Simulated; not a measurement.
## KBr (Fm-3m): vibrational entropy S against temperature, fitted and tested on a withheld row

System: KBr (Fm-3m), 1 K and 1 Br in the cell. Cell as run: a = 4.505, b = 4.505, c = 4.505 Å, angles 60.0, 60.0, 60.0°, 2 atoms. From the study “KBr (Fm-3m): from the cell to its phonons”.

Method: DFT LDA, scalar-relativistic, plane waves, norm-conserving pseudopotentials. Settings shared by all rows: cutoff 979.61 eV, 8×8×8 k-mesh, 4×4×4 q-mesh, fixed occupations, PAW set nc. Without the field, the optical modes at Γ form one degenerate level at 130 cm⁻¹. With the macroscopic field of the longitudinal modes the top of the zone-centre spectrum lies at 172 cm⁻¹, against 130 cm⁻¹ without it. These are harmonic frequencies at zero temperature: anharmonic shifts, linewidths and thermal expansion are left out.

Harmonic thermodynamic functions per atom, from the density of states. Interpolated from a 4×4×4 q mesh.

Results; the value marked ? is withheld:

```
temperature (K)  vibrational entropy S (J/mol-atom/K)
              0                                  0.00
             50                                  8.41
            100                                 20.58
            200                                 36.23
            300                                 46.02
            400                                 53.08
            500                                 58.59
            600                                     ?
            700                                 66.94
            800                                 70.26
            900                                 73.19
           1000                                 75.81
```

**Question.** What vibrational entropy S should the row at temperature = 600 K hold? Fit a suitable law to the other rows.

**Law.** At high temperature the harmonic entropy is S = 3R [ln(T/θ₀) + 1] + b/T², with kθ₀ the geometric mean of ħω, so S − 3R ln T is a straight line in 1/T² (3R = 24.943 J/(mol K), T in K). Only rows from 300 K up are used. In symbols, S − 3R ln T = c0 + c1 (10⁴/T²), with vibrational entropy S in J/mol-atom/K.

**Fit.** Least squares on 7 rows: the means are 0.0388556 for 10⁴/T² and -96.4234 for S − 3R ln T; the sums about the means are Sxx = 0.00819644 and Sxy = 0.0193959. So c1 = Sxy/Sxx = 2.3664 and c0 = -96.4234 − c1 × 0.0388556 = -96.5153.

```
temperature (K)    10⁴/T²  S − 3R ln T  computed     fit  computed − fit
            300   0.11111     -96.2517     46.02  46.019           0.001
            400    0.0625     -96.3675     53.08  53.080           0.000
            500      0.04     -96.4235     58.59  58.593          -0.003
            700  0.020408     -96.4662     66.94  66.939           0.001
            800  0.015625     -96.4769     70.26  70.259           0.001
            900  0.012346     -96.4849     73.19  73.189           0.001
           1000      0.01     -96.4929     75.81  75.811          -0.001
```

The intercept is 3R (1 − ln θ₀), so θ₀ = exp(1 − c0/3R) = 130 K, or 90.5 cm⁻¹.

**Prediction.** At temperature = 600 K, 10⁴/T² = 0.027778, the fit gives S − 3R ln T = -96.4496, so the law predicts 63.112 J/mol-atom/K. The computed value is 63.11 J/mol-atom/K, within one unit of its last digit of the prediction. The row lies between fitted rows, so this is an interpolation.

Cost of the run (DFPT phonons, LDA, KBr, 2 atoms, k-mesh 8×8×8, cutoff 979.6 eV, q-mesh 4×4×4): 2.1 min of wall time on 4 threads of Arm Neoverse V2, shared host.

[Logs are printed without paths, hosts, clocks, repeated set-up lines and the standing remarks that a program may print on its own settings, such as how far it seeks lower states.]

[Hosts, paths, dates, database ids (printed as entryN), source tags and the programs' standing remarks are cut or masked in the printed files.]
